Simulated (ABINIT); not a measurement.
An input for ABINIT 10.8.3 (SrTaNO2 (Pmm2)):

```
acell 3*1.0 Angstrom
rprim 
  4.055456000000 0.000000000000 0.000000000000
  0.000000000000 4.097852000000 0.000000000000
  0.000000000000 0.000000000000 4.075672000000
ntypat 4
znucl 38 73 7 8
natom 5
typat 1 2 3 4 4
xred 
  0.000000000000 0.000000000000 0.004458000000
  0.500000000000 0.500000000000 0.511321000000
  0.500000000000 0.000000000000 0.481143000000
  0.000000000000 0.500000000000 0.504843000000
  0.500000000000 0.500000000000 0.998236000000
pp_dirpath "pseudos"
pseudos "Sr.upf, Ta.upf, N.upf, O.upf"
ecut 36
ngkpt 2 2 2
nshiftk 1
shiftk 0 0 0
kptopt 1
chksymbreak 0
iscf -2
irdden 1
istwfk *1
nband 46
nbdbuf 4
tolwfr 1e-09
nstep 60
prtvol 0
indata_prefix "in"
outdata_prefix "out"
tmpdata_prefix "tmp"
```

```sh
OMP_NUM_THREADS=1 mpirun -n 4 abinit run.abi > log
```

Question: Estimate wall time and host memory on 4 MPI ranks of Arm Neoverse V1, shared host.

It took 20 s; on shared hardware allow 9.9 s to 40 s. Peak host memory was 0.3 GiB.

[Paths, hosts, dates, memory and timing lines, banners, echoed tables and standing remarks are left out of the program output.]

[Logs are printed without paths, hosts, clocks, repeated set-up lines and the standing remarks that a program may print on its own settings, such as how far it seeks lower states.]

[Runs of the session that timed out or met a known fault of the program may be left out.]

[Hosts, paths, dates, database ids (printed as entryN), source tags and the programs' standing remarks are cut or masked in the printed files.]

[G0W0 gaps are taken among the corrected bands and points alone; a level outside them can change the order at an edge.]

[Where the unnamed code stands beside ABINIT at settings called matched, ABINIT's density can come from a denser mesh and the files from another edition; pairs whose starting gaps differed by over 0.03 eV were left out, so agreement reads better than it is.]
